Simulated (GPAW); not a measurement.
```
! title: GeS (Pnma): G0W0 with GPAW, start to end
! method: DFT, PBE, plane waves, PAW (and 1 further level or step)
! program: GPAW 26.7.0
! settings of one run: cutoff 450 eV, GPAW PAW setups 1.2.1 data release, 2×4×4 k-mesh, nbands 228
! cost: 4 runs, 3.9 min in all on 8 MPI ranks of AMD EPYC 7R43, shared host (the runs of this entry)
! notes: The cell and positions come from the Crystallography Open Database and are kept as given unless a step says otherwise. Limits: no spin-orbit coupling. The calculation has static nuclei and no excitons; a measured gap holds zero-point and thermal motion, which mostly lowers it. Against the values above the computed gap that would widen the miss. An edge that is forbidden or weak in absorption could explain it, and so could too strong a screening: the start’s gap is only 1.11 eV, the mesh is coarse, and one shot does not repair that. Bands and cutoff are finite, so the gap is not at the basis limit. The miss can reach some tenths of an eV and take either sign; the mesh is an error of its own. The 2×4×4 mesh is coarse for this cell, which bears on the long-range parts of exchange and screening.
! PBE gap: 1.11 eV, indirect (only 1 meV under the direct gap)
! G0W0 gap on the mesh: 1.44 eV
! GW settings: 2×4×4 mesh, 218 bands, screening to 70 eV, Godby-Needs plasmon pole
! known limits: not at the basis limit; no spin-orbit coupling; coarse k mesh
CELL_PARAMETERS angstrom
10.48100 0.00000 0.00000
0.00000 3.64600 0.00000
0.00000 0.00000 4.29900
ATOMIC_POSITIONS crystal
Ge 0.12210 0.25000 0.12770
Ge 0.37790 0.75000 0.62770
Ge 0.62210 0.25000 0.37230
Ge 0.87790 0.75000 0.87230
S 0.84950 0.25000 0.50230
S 0.65050 0.75000 0.00230
S 0.34950 0.25000 0.99770
S 0.15050 0.75000 0.49770
```

[Paths, hosts, dates, memory and timing lines, banners, echoed tables and standing remarks are left out of the program output.]

[Logs are printed without paths, hosts, clocks, repeated set-up lines and the standing remarks that a program may print on its own settings, such as how far it seeks lower states.]

[Runs of the session that timed out or met a known fault of the program may be left out.]

[Hosts, paths, dates, database ids (printed as entryN), source tags and the programs' standing remarks are cut or masked in the printed files.]
